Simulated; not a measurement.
# Cr_Si in SiO2 (P3_121), charge 0, part 2 of 2

One charge state (0) of a substitutional impurity in SiO2 (P3_121), run in a cell of 72 host atoms with 1 Si taken out and 1 Cr put in.

Plane-wave PAW DFT, r2SCAN; relaxation and single points of a defect supercell.

So far: The structure; Geometry, r2SCAN.

**3. Single point on the relaxed structure**

Level of this step: plane-wave PAW DFT, r2SCAN; single point of a neutral defect supercell on the structure relaxed with r2SCAN; PAW set soft_1.

Defect states can disperse in a cell of this size, so the energy is taken again at a 2×2×2 shifted mesh, on the relaxed structure. This run also reports how far each state near the gap is spread, and the spin density at the nuclei.

The sampling is now a 2×2×2 shifted mesh.

File q0_M2.point/input.yaml:

```yaml
crystal:
  checkpoint: "../q0_M2.relax.run"
  host: checkpoint
basis:
  ecutwfc: 500
  xc_grid: 2
hamiltonian:
  xc: r2scan
  pseudopotentials: { kind: paw, paw: { folder: soft_1 } }
kpoints:
  mp_grid: { grid: [2, 2, 2], shift: [0.5, 0.5, 0.5] }
magnetization:
  spin_polarized: true
  initial_magnetization: 2
  spin_locking: { lock_magnetization: hard }
scf:
  occupations: { method: fermi_dirac, width: 0.01 }
  max_iter: 80
output:
  forces: true
  eigenvalues: true
  charged_corrections:
    epsilon: [2.49, 2.49, 2.52]
    static_epsilon: [4.64, 4.64, 4.86]
    defect_position: [0.265514, 0.265514, 0.5]
  eigenstates: { localisation: true }
  populations: true
  efg: {}
  band_densities: [{ bands: [v1, v1] }, { bands: [c1, c1] }]
  write_density: true
  write_potential: true
  volumetric_format: npy
checkpoint:
  read: "../q0_M2.relax.run"
  write: "../q0_M2.point.run"
  compress: false
  write_wavefunctions: false
  write_every: 100000
```

Command:

```sh
$ dft run input.yaml --threads 4 --pin off --max-ram 15073MiB --backend cpu --events-out ev --progress --plain --runs-dir out
```

Numbers of over 12 decimals in the logs are rounded to 6 here.

The program printed:

```text
[...]
crystal.checkpoint: the structure is that of <dir>, a `relax` run, at its step 6: its result, under r2scan at a charge of 0 e; 72 atoms read, 1 with a starting moment; crystal.structure_sha256 for this input is
[...]
Crystal: 72 atoms, lattice volume = 908.797 Å³
Basis set: ecut = 500 eV, 23025 PW (Γ), exchange–correlation on 144×144×160 points (8 copies of the dense FFT grid, shifted against one another)
Bands: 270, of which v1, the nominal top of the filled ones, is band 197 counted from 1 (196 counted from 0)
Symmetry: 1 space group operations
[...]
k-points: 4 of 8 (time reversal used)
[...]
Stability of the state it starts from, as read at its close in the collinear treatment: not read, because the mixer in use, unlike msr1, does not test its closes by its own steps (another_mixer); its run was given moments
Starting moments: Σ|m| = 2 μB on 1 of 72 sites; this step starts from the density that it was given
[...]
SCF iter   5: F=-45462.207737 eV  HF=-45462.207737 eV  |F-HF|=8.08e-9  |Δ(HF+E_count)|=   3.54e-8  Δρ=1.03e-6 (↑1.03e-6 ↓1.02e-6)  dr2=3.44e-8  dr2_τ=2.64e-10  dr2_m=1.19e-10  M=2.000 μB ∫|m|=2.168 μB  ethr=2.54e-11  ⟨swp⟩=12.4  Hψ=14313  notcnv=0
SCF 1 converged in 5 iterations: F = -45462.207737 eV  dr2 = 3.44e-8
[...]
this state was not tested for a lower state beside it, because the mixer in use, unlike msr1, does not test its closes by its own steps (another_mixer; see scf.mixing.algorithm and scf.lower_state_search)
SCF converged after 5 iterations
Magnetization: 2.0000 μB (198.0000 up, 196.0000 down)
Absolute magnetization: 2.1775 μB (∫|ρ↑−ρ↓|, with the PAW one-centre terms)
[...]
Per-site moments (μB) at R_I (Å): [(2.7089560709035465e-6, 0.665772), (0.00141482, 0.663732), (3.438901708072226e-5, 0.664725), [... 69 left out ...]
Free energy (F): -45462.207737 eV
[...]
Internal energy: -45462.207737 eV  (E = F + TS)
E sigma→0 (E₀):  -45462.207737 eV
Fermi energy:    5.060509 (↑ 5.060509, ↓ 4.568649) eV
[...]
--- Forces (eV/Å), atoms counted from 1 ---
  atom   1  Si    -0.00582645    -0.00331502    -0.00374537
  atom   2  Si    -0.00274992     0.00336554    -0.00108312
  [... 1 atom left out ...]
  atom   4  O      0.00312090     0.00170092     0.00376795
  [... 4 atoms left out ...]
  atom   9  O      0.00508760    -0.00029038    -0.00550722
  atom  10  Cr    -0.01014601    -0.01270744    -0.00094704
  [... 1 atom left out ...]
  atom  12  Si     0.00193353    -0.00869169     0.00929823
  [... 1 atom left out ...]
  atom  14  O     -0.00413619     0.00265898     0.00466433
  [... 1 atom left out ...]
  atom  16  O     -0.00026676     0.00418839    -0.00628395
  [... 13 atoms left out ...]
  atom  30  Si    -0.00082720    -0.00326942     0.00056038
  [... 1 atom left out ...]
  atom  32  O      0.00163725    -0.00042580    -0.00736673
  [... 5 atoms left out ...]
  atom  38  Si    -0.00466060    -0.00082634     0.00164709
  [... 34 atoms left out ...]
  max |Σ_I F_I| component: 7.29e-4 eV/Å
--- PAW observables at the nuclei: V_zz in 10²¹ V/m², potentials from the cell's mean, atoms counted from 1 ---
  [... 2 lines on atoms farther from the defect left out ...]
  atom   2  Si V_zz =    -0.592714   η = 0.7516   by run symmetry: allowed
            electrostatic potential = -1354.247439 V   contact ρ = 12845.506391 e/Å³   contact ρ_s (e/Å³): all electrons +0.089594, valence +0.089306
  [... 2 lines on atoms farther from the defect left out ...]
  atom   4  O  V_zz =    +7.114439   η = 0.4791   by run symmetry: allowed
[...]
atom   9  O  V_zz =    +7.432400   η = 0.3440   by run symmetry: allowed
[...]
atom  10  Cr V_zz =    -0.858931   η = 0.3166   by run symmetry: allowed
[...]
atom  12  Si V_zz =    -0.594956   η = 0.7374   by run symmetry: allowed
[...]
atom  14  O  V_zz =    +7.425523   η = 0.3451   by run symmetry: allowed
[...]
atom  16  O  V_zz =    +7.108457   η = 0.4805   by run symmetry: allowed
[...]
atom  30  Si V_zz =    +0.817565   η = 0.7744   by run symmetry: allowed
[...]
atom  32  O  V_zz =    +8.989722   η = 0.2227   by run symmetry: allowed
[...]
atom  38  Si V_zz =    +0.819083   η = 0.7760   by run symmetry: allowed
[...]
--- Band table (eV; the first three rows and the last of 8) ---
[...]
[... further k-points left out ...]
--- Löwdin populations: 72 sites ---
  site symbol       q [e]    m [muB]
     0     Si      2.1982     0.0001
     1     Si      2.2235     0.0079
  [... 1 atom left out ...]
     3      O      6.7083     0.0438
  [... 4 atoms left out ...]
     8      O      6.7048     0.0507
     9     Cr     12.4974     1.7053
  [... 1 atom left out ...]
    11     Si      2.2235     0.0079
  [... 1 atom left out ...]
    13      O      6.7047     0.0505
  [... 1 atom left out ...]
    15      O      6.7081     0.0438
  [... 13 atoms left out ...]
    29     Si      2.2233     0.0086
  [... 1 atom left out ...]
    31      O      6.7916     0.0009
  [... 5 atoms left out ...]
    37     Si      2.2232     0.0086
  [... 34 atoms left out ...]
  spilling = 0.013166 (of n_electrons = 394.000000)
--- Band densities, each state counted as filled ---
  window                                       electrons  max residual (eV)  cut levels
  bands: [v1, v1]                    1.000000 + 1.000000             2.3e-4           0
  bands: [c1, c1]                    1.000000 + 1.000000             2.3e-4           0
```

The job ended after 3.4 min (4 threads of Arm Neoverse V2, shared host; peak memory 6.3 GiB; 13 min of CPU time).

Under r2SCAN at a 2×2×2 shifted mesh the largest force component on this structure is 0.02 eV/Å.

From eigenstates.tsv, first k-point; energies on the run's zero. The participation number counts the atoms that a state is spread over, of 72; bands count from 0.

```csv
spin,band,energy (eV),occupation,participation,largest share on,share
down,190,1.958,1.00,39.5,O68,0.04
down,191,1.983,1.00,41.2,O54,0.05
down,192,2.006,1.00,35.2,O23,0.06
down,193,2.019,1.00,37.6,O41,0.05
down,194,2.045,1.00,42.4,O63,0.04
down,195,2.061,1.00,35.4,O16,0.06
down,196,7.068,0.00,1.7,Cr10,0.77
down,197,7.101,0.00,1.9,Cr10,0.71
down,198,7.121,0.00,1.7,Cr10,0.77
down,199,7.274,0.00,2.0,Cr10,0.70
down,200,7.318,0.00,2.0,Cr10,0.69
up,192,1.991,1.00,28.9,O5,0.08
up,193,2.013,1.00,33.2,O68,0.06
up,194,2.034,1.00,47.2,O36,0.04
up,195,2.043,1.00,40.0,O63,0.05
up,196,3.794,1.00,2.6,Cr10,0.60
up,197,3.925,1.00,2.8,Cr10,0.57
up,198,6.196,0.00,2.1,Cr10,0.68
up,199,6.359,0.00,2.1,Cr10,0.67
up,200,6.419,0.00,2.2,Cr10,0.65
up,201,9.560,0.00,67.4,O61,0.02
up,202,10.277,0.00,53.5,O32,0.03
```

Under r2SCAN at the first k-point of a 2×2×2 shifted mesh, the highest filled state is spin up, spread over 3 of 72 atoms, and the lowest empty one, 2.27 eV above it, is spin up, spread over 2 of 72 atoms.

Löwdin populations of the atoms near the centre, and their excess over far atoms of the same element, which can also hold differences between inequivalent host sites (the log counts sites from 0):

| atom | distance from the centre (Å) | electrons | excess |
| --- | --- | --- | --- |
| Cr10 | 0.05 | 12.497 | - |
| O16 | 1.72 | 6.708 | -0.083 |
| O4 | 1.72 | 6.708 | -0.083 |
| O9 | 1.78 | 6.705 | -0.087 |
| O14 | 1.79 | 6.705 | -0.087 |
| Si12 | 3.09 | 2.223 | 0.024 |
| Si2 | 3.10 | 2.223 | 0.024 |
| Si38 | 3.15 | 2.223 | 0.024 |

The largest moments in the atoms' spheres: Cr10 1.48, O9 0.03, O14 0.03, O4 0.02, O16 0.02, Si38 0.00 μB.

Isotropic hyperfine couplings from the contact spin densities (Fermi contact term with core polarisation, no dipolar part), the largest:

```
atom  isotope  distance from the centre (Å)  contact spin density (e/Å³)  A (MHz)
Cr10     53Cr                          0.05                        -1.31     24.5
Si30     29Si                          3.15                       0.0908     -6.0
Si38     29Si                          3.15                       0.0906     -6.0
Si12     29Si                          3.09                       0.0898     -5.9
 Si2     29Si                          3.10                       0.0896     -5.9
 O14      17O                          1.79                       0.0352     -1.6
  O9      17O                          1.78                       0.0352     -1.6
 O16      17O                          1.72                       0.0296     -1.3
  O4      17O                          1.72                       0.0293     -1.3
 O42      17O                          4.05                       0.0180     -0.8
```

Spin density in the ac plane at fractional y = 0.266, through the centre, with atoms of Si and O and Cr within 0.45 Å of it.

Ten even steps from '_' (0.0 e/Å³) to '@' (2.2 e/Å³), each cell a mean:
```
________________________________________________________
________________________________________________________
________________________________________________________
________________________________________________________
________________________________________________________
________________________________________________________
________________________________________________________
________________________________________________________
________________________________________________________
________________________________________________________
____________..==::______________________________________
____________--@@%%::____________________________________
____________::##**..____________________________________
______________..::______________________________________
________________________________________________________
________________________________________________________
________________________________________________________
________________________________________________________
________________________________________________________
________________________________________________________
________________________________________________________
________________________________________________________
________________________________________________________
________________________________________________________
```
Columns run along a (9.8 Å), rows up along c (10.8 Å). Atoms in or near the plane, at fractional coordinates: Si at (0.27, 0.00), Si at (0.00, 0.33), O at (0.45, 0.44), Cr at (0.27, 0.50), Si at (0.00, 0.83), O at (0.43, 0.94), Si at (0.77, 0.00), Si at (0.51, 0.33), O at (0.93, 0.44), Si at (0.77, 0.50), Si at (0.50, 0.83), O at (0.93, 0.94).

Valence density in the ac plane at fractional y = 0.266, through the centre, with atoms of Si and O and Cr within 0.45 Å of it. It is the smooth field of the valence electrons, not physical close to the nuclei.

Ten steps, logarithmic in the rise over the least value, from '0' (0 e/Å³) to '9' (16 e/Å³), each cell a mean:
```
2112332123566421122321235664
3224554223577532235542236775
2235664212455422346542124554
1134443100122211344431001222
2222211000011122222110000111
3321000000001233210000000012
3321000000001233210000000012
2210000000000122100000000001
0000001110000000000011100000
0000012221000000000112210000
0000025764111000000122211110
1000148996334310001111123442
2101247986466631112321135675
3123444543467642234442235776
2234554211245432245542123554
1134443100122211234431001222
2222221000001122222210000111
3321000000001233210000000012
3321000000001233210000000012
2210000000000122110000000001
0000001111000000000011100000
0000011221000000000112210000
0000012221110000000122211110
1000111112333210001111123332
```
Columns run along a (9.8 Å), rows up along c (10.8 Å). Atoms in or near the plane, at fractional coordinates: Si at (0.27, 0.00), Si at (0.00, 0.33), O at (0.45, 0.44), Cr at (0.27, 0.50), Si at (0.00, 0.83), O at (0.43, 0.94), Si at (0.77, 0.00), Si at (0.51, 0.33), O at (0.93, 0.44), Si at (0.77, 0.50), Si at (0.50, 0.83), O at (0.93, 0.94).

Electrostatic potential energy in the ac plane at fractional y = 0.266, through the centre, with atoms of Si and O and Cr within 0.45 Å of it. With pseudopotentials it is smooth inside the atoms' cores, unlike the true potential.

Values in eV, 13 rows by 16 columns, each cell a mean:
```
  4   6  -3 -18 -22 -17 -29 -18   4   6  -3 -18 -22 -17 -29 -19
-23 -14 -17  -7   5   5  -7 -21 -24 -13 -17  -6   5   5  -7 -21
-25 -15   5   9  10   9   4 -18 -25 -14   5   9  10   9   4 -18
  1   5   9  10  10  10   8   5   0   5   9  10  10   9   8   5
 10   9   9   8   7   8   9  10  10   9   9   8   8   8   9  10
 10   9   5  -9 -18  -7   6  10  10   9   6  -7 -16  -7   6  10
  8   8   1 -25 -26 -23 -11 -10   7   8   3 -22 -18 -23 -15  -7
 -8   0  -6  -9 -10  -2 -15 -24 -11  -2  -9 -13 -10  -4 -22 -23
-26 -18  -5   3   9   8   4 -20 -25 -23  -4   2   9   8   2 -24
-16  -3   7  10  10   9   7  -3 -15  -5   7  10  10   9   6  -7
  7   8   9   9  10  10   9   9   7   8   9   9   9   9   9   8
 10   9   8   4   0   4   8  10  10   9   8   4   1   5   8  10
 10   9   3 -21 -21 -18   3   8  10   9   3 -21 -21 -17   3   8
```
Columns run along a (9.8 Å; values clipped at the 3rd and 97th percentile), rows up along c (10.8 Å). Atoms in or near the plane, at fractional coordinates: Si at (0.27, 0.00), Si at (0.00, 0.33), O at (0.45, 0.44), Cr at (0.27, 0.50), Si at (0.00, 0.83), O at (0.43, 0.94), Si at (0.77, 0.00), Si at (0.51, 0.33), O at (0.93, 0.44), Si at (0.77, 0.50), Si at (0.50, 0.83), O at (0.93, 0.94).

**4. Outcome**

```json
{
 "charge": "0",
 "total moment": "2.00 μB, locked in the input",
 "energy gained in the first finished relaxation of this state as set up": "4.75 eV, from the randomly displaced start",
 "largest displacement from the ideal sites": "0.20 Å",
 "neighbours of Cr10": "O 1.75, O 1.75, O 1.75, O 1.75, Si 3.12, Si 3.12, Si 3.13, Si 3.13 Å",
 "move of Cr10 off its site": "0.05 Å",
 "highest filled state at the first k-point": "spin up, spread over 3 of 72 atoms",
 "lowest empty state at the first k-point": "2.27 eV above it, spin up, spread over 2 of 72 atoms",
 "largest moment in an atom's sphere": "1.48 μB on Cr10",
 "largest contact hyperfine coupling": "25 MHz (53Cr, Cr10)"
}
```

At charge 0 the cell relaxes by 4.75 eV from its start (a figure that depends in part on that start) in its first finished relaxation; after the last one (r2SCAN) atoms stand up to 0.20 Å from the ideal sites; at the first k-point the highest filled state is spread over 3 of 72 atoms and the lowest empty one lies 2.27 eV above it. The energy fell by 4.752 eV from the randomly displaced start; against the sites as typed, O9 ends farthest off, by 0.20 Å, once the mean shift is taken out. Limits: r2SCAN makes the gap too small and tends to spread out bound carriers.

[Logs are printed without paths, hosts, clocks, repeated set-up lines and the standing remarks that a program may print on its own settings, such as how far it seeks lower states.]

[Hosts, paths, dates, database ids (printed as entryN), source tags and the programs' standing remarks are cut or masked in the printed files.]

[A defect's name tells the site on which it was built; relaxed atoms can leave that site.]

[For some hosts the program warned that the k-mesh of the response run may be too coarse for force constants and the static dielectric constant; such warnings are not shown here.]
